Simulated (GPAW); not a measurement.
# YOF (P4/nmm): G0W0 on several meshes in GPAW

Wanted: mesh dependence and cost of G0W0 for YOF (P4/nmm).

Main program and level: GPAW 26.7.0; LDA and many-body steps on it, plane waves.

## Step 1: Set-up

It takes space group P4/nmm (No. 129, tetragonal). The conventional cell has a = 3.832 Å, b = 3.832 Å, c = 5.447 Å, α = 90.00°, β = 90.00°, γ = 90.00°. Y has 4 O at 2.24 Å and 4 F at 2.48 Å nearest. Nearest to O lie 4 Y at 2.24 Å. Nearest to F lie 4 Y at 2.48 Å. Farther neighbours and most contacts between anions are not listed.

As a file:

```xyz
6
Lattice="3.8323 0.0000 0.0000 0.0000 3.8323 0.0000 0.0000 0.0000 5.4467" Properties=species:S:1:pos:R:3 pbc="T T T"
Y     1.9161    0.0000    3.8752
Y     0.0000    1.9161    1.5715
O     0.0000    0.0000    2.7233
O     1.9161    1.9161    2.7233
F     1.9161    1.9161    0.0000
F     0.0000    0.0000    0.0000
```

The cell and positions are those that the Materials Project relaxed with its own functionals (PBE, PBE+U or r2SCAN), kept fixed.

## Step 2: Empty states on the mesh, 4×4×2 mesh, 279 bands

This step: GPAW 26.7.0; DFT, LDA, plane waves, PAW.

The sums over transitions need many empty states on a uniform mesh; this step solves for them.

The input, run.py:

```python
import json
import numpy as np
from gpaw.mpi import world
from gpaw import GPAW

calc = GPAW('gs.gpw').fixed_density(kpts={'size': (4, 4, 2), 'gamma': True},
    parallel={'domain': 1, 'band': 1},
    txt='nscf.txt')
calc.diagonalize_full_hamiltonian(nbands=279)
calc.write('full.gpw', mode='all')
res = {}
kpts = calc.get_ibz_k_points()
res['kpts'] = kpts
res['eigenvalues'] = [calc.get_eigenvalues(kpt=k) for k in range(len(kpts))]
res['n_electrons'] = calc.get_number_of_electrons()

if world.rank == 0:
    with open('result.json', 'w') as f:
        json.dump(res, f, default=lambda x: x.tolist())
```

On the command line:

```sh
mpirun -n 4 gpaw python run.py
```

Numbers of over 12 decimals in the logs are rounded to 6 here.

The program printed:

```text
Diagonalizing LCAO Hamiltonian
Converting LCAO to pw mode
convergence criteria:
- Maximum integral of absolute [eigenst]ate change: 4e-08 eV^2 / valence electron
maximum number of iterations: 100

SCF iterations
|iter     |     time |      energy | eigst |  dens |
|iter:   1|  |             | +0.18 |       |
|iter:   2|  |             | -1.49 |       |
|iter:   3|  |             | -2.18 |       |
[...]
|iter:  13|  |             | -6.89 |       |
|iter:  14|  |             | -7.25 |       |
|iter:  15|  |             | -7.43c|       |
SCF steps: 15
  __  _  _
 | _ |_)|_||  |
 |__||  | ||/\| - 26.7.0

Input parameters:
  mode=PW(ecut=600.0),
  convergence={'density': 1e-06, 'bands': -3},
  gpts=array([24, 24, 32]),
  kpts=MonkhorstPack(size=(4, 4, 2), gamma=True),
  maxiter=100,
  nbands=33,
  occupations=Occupations(name='fermi-dirac', width=0.001, fixmagmom=False),
  parallel={'domain': 1, 'band': 1},
  xc=XC(name='LDA')
Matrix size: 2709x2709
# Writing to full.gpw (mode='all')
  [... matrices ...]

timing:  # [seconds]
  Total: 59.396  # ━━━━━━━━━━━━━━━━━━━━━━━━━━━━━━━━━━━━━━━━━━━━━━━━━━━━━━━━━━
```

The job ended after 70 s (4 MPI ranks of Arm Neoverse V1, shared host; peak memory 3.1 GiB; 4.6 min of CPU time).

Numbers from this step:

| Item | Value |
| --- | --- |
| gap | 4.799 eV |
| k of the valence top | 0.25, 0.25, 0.5 |
| k of the conduction bottom | 0, 0, 0 |
| least direct gap | 5.055 eV |
| k points computed | 12 |
| lowest point of the top converged band, above the valence top | 115.5284 eV |

On this mesh the gap is 4.799 eV.

## Step 3: 4×4×2

Now the one-shot GW correction: screening in the RPA, then the self-energy of the levels asked for.

This step: G0W0 on LDA, plane waves, PAW.

The input, run.py:

```python
import json
import numpy as np
from gpaw.mpi import world
from gpaw.response.g0w0 import G0W0

gw = G0W0('full.gpw',
    filename='gw',
    kpts=[0, 5],
    bands=(22, 26),
    ecut=78,
    nbands=125,
    integrate_gamma='WS',
    ppa=True)
gw.calculate()
res = {mode: {k: v for k, v in r.items() if k != 'sigma_eskwn'}
       for mode, r in gw.all_results.items()}

if world.rank == 0:
    with open('result.json', 'w') as f:
        json.dump(res, f, default=lambda x: x.tolist())
```

On the command line:

```sh
mpirun -n 4 gpaw python run.py
```

The program printed:

```text
Using integrator: PointIntegrator
FrequencyGridDescriptor(from 0.000+0.000j to 0.000+27.211j eV, 2 points)
Nonperiodic BCs:  [False False False]
Using integrator: PointIntegrator
FrequencyGridDescriptor(from 0.000+0.000j to 0.000+27.211j eV, 2 points)
Nonperiodic BCs:  [False False False]
  ___  _ _ _
 |   || | | |
 | | || | | |
 |__ ||_____|
 |___|

BZ k-points: Symmetries present (total): 8

  [... matrices ...]
32 k-points: 4 x 4 x 2 Monkhorst-Pack grid + [1/8,1/8,1/4]
12 k-points in the irreducible part of the Brillouin zone
       k-points in crystal coordinates                weights
   0:     0.00000000    0.00000000    0.00000000          1/32
   1:     0.00000000    0.00000000    0.50000000          1/32
   2:     0.25000000    0.00000000    0.00000000          4/32
   3:     0.25000000    0.00000000    0.50000000          4/32
   4:     0.25000000    0.25000000    0.00000000          4/32
   5:     0.25000000    0.25000000    0.50000000          4/32
   6:     0.50000000    0.00000000    0.00000000          2/32
   7:     0.50000000    0.00000000    0.50000000          2/32
   8:     0.50000000    0.25000000    0.00000000          4/32
   9:     0.50000000    0.25000000    0.50000000          4/32
          ...
  11:     0.50000000    0.50000000    0.50000000          1/32

Distributing spins, k-points and bands (1 x 2 x 4) over 4 processes
Number of blocks: 1

Quasi particle states:
k-points (IBZ indices): [0, 5]
Band range: (22, 26)
  [... matrices ...]
Computational parameters:
Plane wave cut-off: 78 eV
Number of bands: 125
Coulomb cutoff: None
Broadening: 0.1 eV

fxc modes: GW
Kernel: RPA
Using Godby-Needs plasmon-pole approximation:
  Fitting energy: i*E0, E0 = 1.000 Hartree
Summing all q:

Calculating screened Coulomb potential
No Coulomb truncation
FrequencyGridDescriptor(from 0.000+0.000j to 0.000+27.211j eV, 2 points)
Removing empty qpoint cache files...

Calculating chi0 body with:
    Ground state adapter containing:
    Number of spins: 1
    Number of kpoints: 32
    Number of irreducible kpoints: 12
    Number of completely occupied states: 24
    Number of partially occupied states: 24
    Occupied states memory: 6.75 M / cpu

    Linear response parametrization:
    q_c: [0.0, 0.0, 0.0]
    Number of frequency points: 2
    Planewave cutoff: 78.0
    Number of bands: 125
    Number of planewaves: 123
    Broadening (eta): 1e-06
    comm.size: 4
    kncomm.size: 4
    blockcomm.size: 1

    Memory estimate of potentially large arrays:
        chi0_wGG: 0.461700 M / cpu
Integrating chi0 body.

Symmetries of q_c:
    Direct symmetries (Uq -> q): 8
    Indirect symmetries (TUq -> q): 8
In total 16 allowed symmetries.

  [... matrices ...]
12 groups of equivalent kpoints. 62.5% reduction.

Integral kind: response function
Integrating chi0 head and wings.

Symmetries of q_c:
    Direct symmetries (Uq -> q): 8
    Indirect symmetries (TUq -> q): 8
In total 16 allowed symmetries.

  [... matrices ...]
12 groups of equivalent kpoints. 62.5% reduction.

Integral kind: response function wings

Calculating chi0 body with:
    Ground state adapter containing:
    Number of spins: 1
    Number of kpoints: 32
    Number of irreducible kpoints: 12
    Number of completely occupied states: 24
    Number of partially occupied states: 24
    Occupied states memory: 6.75 M / cpu

    Linear response parametrization:
[... the further q-points ...]

Results:
f:      Occupation numbers
eps:     KS-eigenvalues [eV]
vxc:     KS vxc [eV]
exx:     Exact exchange [eV]
sigma:   Self-energies [eV]
dsigma:  Self-energy derivatives
Z:       Renormalization factors
qp:      QP-energies [eV]

k-point 0 (0): (0.000, 0.000, 0.000)                GW
band       f     eps     vxc     exx   sigma  dsigma       Z      qp
                                                                   GW
  22   1.000   4.620 -20.554 -25.465   4.386  -0.251   0.799   4.201
  23   1.000   4.620 -20.554 -25.465   4.386  -0.251   0.799   4.201
  24   0.000   9.675 -11.943  -6.816  -3.652  -0.155   0.866  10.952
  25   0.000  10.406 -14.946  -9.221  -3.409  -0.182   0.846  12.365

k-point 1 (5): (0.250, 0.250, 0.500)                GW
band       f     eps     vxc     exx   sigma  dsigma       Z      qp
                                                                   GW
  22   1.000   3.433 -20.317 -25.702   4.586  -0.254   0.797   2.796
  23   1.000   4.876 -21.121 -26.070   4.457  -0.252   0.799   4.482
  24   0.000  10.257 -14.142  -8.301  -3.598  -0.169   0.855  12.175
  25   0.000  10.914 -15.553  -9.274  -3.710  -0.180   0.847  13.091
```

Elapsed: 60 s, on 4 MPI ranks; peak memory 1.7 GiB; 4 min of CPU time.

This step gave:

```
G0W0 gap on the points computed              : 6.470 eV
least direct G0W0 gap on the computed points : 6.751 eV
Z at the valence top                         : 0.7987
Z at the conduction bottom                   : 0.8656
starting gap on the mesh                     : 4.799 eV
k of the valence top                         : 0.25, 0.25, 0.5
k of the conduction bottom                   : 0, 0, 0
```

The gap on the mesh goes from 4.80 eV to 6.47 eV, a correction of +1.67 eV.

## Step 4: Empty states on the mesh, 2×2×2 mesh, 135 bands

This step: DFT, LDA, plane waves, PAW.

The input, run.py:

```python
import json
import numpy as np
from gpaw.mpi import world
from gpaw import GPAW

calc = GPAW('gs.gpw').fixed_density(kpts={'size': (2, 2, 2), 'gamma': True},
    nbands=157,
    convergence={'bands': 135},
    txt='nscf.txt')
calc.write('full.gpw', mode='all')
res = {}
kpts = calc.get_ibz_k_points()
res['kpts'] = kpts
res['eigenvalues'] = [calc.get_eigenvalues(kpt=k) for k in range(len(kpts))]
res['n_electrons'] = calc.get_number_of_electrons()

if world.rank == 0:
    with open('result.json', 'w') as f:
        json.dump(res, f, default=lambda x: x.tolist())
```

On the command line:

```sh
mpirun -n 4 gpaw python run.py
```

The program printed:

```text
Diagonalizing LCAO Hamiltonian
Converting LCAO to pw mode
convergence criteria:
- Maximum integral of absolute [eigenst]ate change: 4e-08 eV^2 / valence electron
maximum number of iterations: 100

SCF iterations
|iter     |     time |      energy | eigst |  dens |
|iter:   1|  |             | +3.98 |       |
|iter:   2|  |             | +2.76 |       |
|iter:   3|  |             | +1.64 |       |
[...]
|iter:  12|  |             | -6.80 |       |
|iter:  13|  |             | -7.19 |       |
|iter:  14|  |             | -7.73c|       |
SCF steps: 14
  __  _  _
 | _ |_)|_||  |
 |__||  | ||/\| - 26.7.0

Input parameters:
  mode=PW(ecut=600.0),
  convergence={'bands': 135},
  gpts=array([24, 24, 32]),
  kpts=MonkhorstPack(size=(2, 2, 2), gamma=True),
  maxiter=100,
  nbands=157,
  occupations=Occupations(name='fermi-dirac', width=0.001, fixmagmom=False),
  parallel={},
  xc=XC(name='LDA')
# Writing to full.gpw (mode='all')
  [... matrices ...]

timing:  # [seconds]
  Total: 0.301  # ━━━━━━━━━━━━━━━━━━━━━━━━━━━━━━━━━━━━━━━━━━━━━━━━━━━━━━━━━━━
```

It took 25 s on 4 MPI ranks; peak memory 0.8 GiB; 97 s of CPU time.

Numbers from this step:

* gap: 4.932 eV
* k of the valence top: 0, 0, 0.5
* k of the conduction bottom: 0, 0, 0
* least direct gap: 5.055 eV
* k points computed: 6
* lowest point of the top converged band, above the valence top: 63.7494 eV

On this mesh the gap is 4.932 eV.

## Step 5: 2×2×2

This step: G0W0 on LDA, plane waves, PAW.

The input, run.py:

```python
import json
import numpy as np
from gpaw.mpi import world
from gpaw.response.g0w0 import G0W0

gw = G0W0('full.gpw',
    filename='gw',
    kpts=[0, 1],
    bands=(22, 26),
    ecut=78,
    nbands=125,
    integrate_gamma='WS',
    ppa=True)
gw.calculate()
res = {mode: {k: v for k, v in r.items() if k != 'sigma_eskwn'}
       for mode, r in gw.all_results.items()}

if world.rank == 0:
    with open('result.json', 'w') as f:
        json.dump(res, f, default=lambda x: x.tolist())
```

On the command line:

```sh
mpirun -n 4 gpaw python run.py
```

The program printed:

```text
Using integrator: PointIntegrator
FrequencyGridDescriptor(from 0.000+0.000j to 0.000+27.211j eV, 2 points)
Nonperiodic BCs:  [False False False]
Using integrator: PointIntegrator
FrequencyGridDescriptor(from 0.000+0.000j to 0.000+27.211j eV, 2 points)
Nonperiodic BCs:  [False False False]
  ___  _ _ _
 |   || | | |
 | | || | | |
 |__ ||_____|
 |___|

BZ k-points: Symmetries present (total): 8

  [... matrices ...]
8 k-points: 2 x 2 x 2 Monkhorst-Pack grid + [1/4,1/4,1/4]
6 k-points in the irreducible part of the Brillouin zone
       k-points in crystal coordinates                weights
   0:     0.00000000    0.00000000    0.00000000          1/8
   1:     0.00000000    0.00000000    0.50000000          1/8
   2:     0.50000000    0.00000000    0.00000000          2/8
   3:     0.50000000    0.00000000    0.50000000          2/8
   4:     0.50000000    0.50000000    0.00000000          1/8
   5:     0.50000000    0.50000000    0.50000000          1/8

Distributing spins, k-points and bands (1 x 2 x 4) over 4 processes
Number of blocks: 1

Quasi particle states:
k-points (IBZ indices): [0, 1]
Band range: (22, 26)
  [... matrices ...]
Computational parameters:
Plane wave cut-off: 78 eV
Number of bands: 125
Coulomb cutoff: None
Broadening: 0.1 eV

fxc modes: GW
Kernel: RPA
Using Godby-Needs plasmon-pole approximation:
  Fitting energy: i*E0, E0 = 1.000 Hartree
Summing all q:

Calculating screened Coulomb potential
No Coulomb truncation
FrequencyGridDescriptor(from 0.000+0.000j to 0.000+27.211j eV, 2 points)
Removing empty qpoint cache files...

Calculating chi0 body with:
    Ground state adapter containing:
    Number of spins: 1
    Number of kpoints: 8
    Number of irreducible kpoints: 6
    Number of completely occupied states: 24
[...]
Planewave cutoff: 78.0
    Number of bands: 125
    Number of planewaves: 123
    Broadening (eta): 1e-06
    comm.size: 4
    kncomm.size: 4
    blockcomm.size: 1

    Memory estimate of potentially large arrays:
        chi0_wGG: 0.461700 M / cpu
Integrating chi0 body.

Symmetries of q_c:
    Direct symmetries (Uq -> q): 8
    Indirect symmetries (TUq -> q): 8
In total 16 allowed symmetries.

  [... matrices ...]
6 groups of equivalent kpoints. 25.0% reduction.

Integral kind: response function
Integrating chi0 head and wings.

Symmetries of q_c:
    Direct symmetries (Uq -> q): 8
    Indirect symmetries (TUq -> q): 8
In total 16 allowed symmetries.

  [... matrices ...]
6 groups of equivalent kpoints. 25.0% reduction.

Integral kind: response function wings

Calculating chi0 body with:
    Ground state adapter containing:
    Number of spins: 1
    Number of kpoints: 8
    Number of irreducible kpoints: 6
    Number of completely occupied states: 24
    Number of partially occupied states: 24
    Occupied states memory: 6.75 M / cpu

    Linear response parametrization:
    q_c: [0.0, 0.0, 0.5]
[... the further q-points ...]

Results:
f:      Occupation numbers
eps:     KS-eigenvalues [eV]
vxc:     KS vxc [eV]
exx:     Exact exchange [eV]
sigma:   Self-energies [eV]
dsigma:  Self-energy derivatives
Z:       Renormalization factors
qp:      QP-energies [eV]

k-point 0 (0): (0.000, 0.000, 0.000)                GW
band       f     eps     vxc     exx   sigma  dsigma       Z      qp
                                                                   GW
  22   1.000   4.620 -20.554 -25.578   4.429  -0.250   0.800   4.145
  23   1.000   4.620 -20.554 -25.578   4.429  -0.250   0.800   4.145
  24   0.000   9.675 -11.943  -6.687  -3.771  -0.159   0.863  10.956
[...]
k-point 1 (1): (0.000, 0.000, 0.500)                GW
band       f     eps     vxc     exx   sigma  dsigma       Z      qp
                                                                   GW
[...]
24   0.000  10.413 -14.469  -8.354  -3.731  -0.170   0.855  12.450
  25   0.000  10.778 -15.357  -8.577  -4.066  -0.174   0.852  13.091
```

The job ended after 17 s (4 MPI ranks; peak memory 1.3 GiB; 67 s of CPU time).

Numbers from this step:

```yaml
g0w0_gap_on_the_points_computed: 6.687 eV
least_direct_g0w0_gap_on_the_computed_points: 6.812 eV
z_at_the_valence_top: 0.7997
z_at_the_conduction_bottom: 0.8631
starting_gap_on_the_mesh: 4.932 eV
k_of_the_valence_top: 0, 0, 0.5
k_of_the_conduction_bottom: 0, 0, 0
```

Against G0W0 in GPAW (4×4×2 mesh, 125 bands, screening to 78 eV, Godby-Needs plasmon pole), the gap moves by +0.218 eV.

## Step 6: The runs together

Times are wall times on 4 MPI ranks of Arm Neoverse V1, shared host, good to a factor of about two.

| run | mesh | bands | screening cutoff (eV) | DFT gap (eV) | gap on the mesh (eV) | direct (eV) | time |
| --- | --- | --- | --- | --- | --- | --- | --- |
| 4×4×2 | 4×4×2 | 125 | 78 | 4.799 | 6.470 | 6.751 | 60 s |
| 2×2×2 | 2×2×2 | 125 | 78 | 4.932 | 6.687 | 6.812 | 17 s |

## Step 7: Summary of results

* 4×4×2: 6.470 eV
* 2×2×2: 6.687 eV
* known limits: not at the basis limit; no spin-orbit coupling; coarse k mesh

2×2×2: +0.218 eV against 4×4×2, +0.133 eV of it in the start. Bands and cutoff are finite, so the gap is not at the basis limit. The miss can reach some tenths of an eV and take either sign; the mesh is an error of its own. These stock PAW sets were not made for GW. In the G0W0 runs levels were corrected at 2 k points alone, so a gap called «on the mesh» is the least over those, and an edge elsewhere would be missed. The 4×4×2 mesh is coarse for this cell, which bears on the long-range parts of exchange and screening. Mesh or cutoff lie under what a gap needs, so these runs test behaviour and cost; their gaps are not to be quoted. The many-body steps are scalar-relativistic: spin-orbit coupling is not in them.

[Paths, hosts, dates, memory and timing lines, banners, echoed tables and standing remarks are left out of the program output.]

[Logs are printed without paths, hosts, clocks, repeated set-up lines and the standing remarks that a program may print on its own settings, such as how far it seeks lower states.]

[Runs of the session that timed out or met a known fault of the program may be left out.]

[Hosts, paths, dates, database ids (printed as entryN), source tags and the programs' standing remarks are cut or masked in the printed files.]
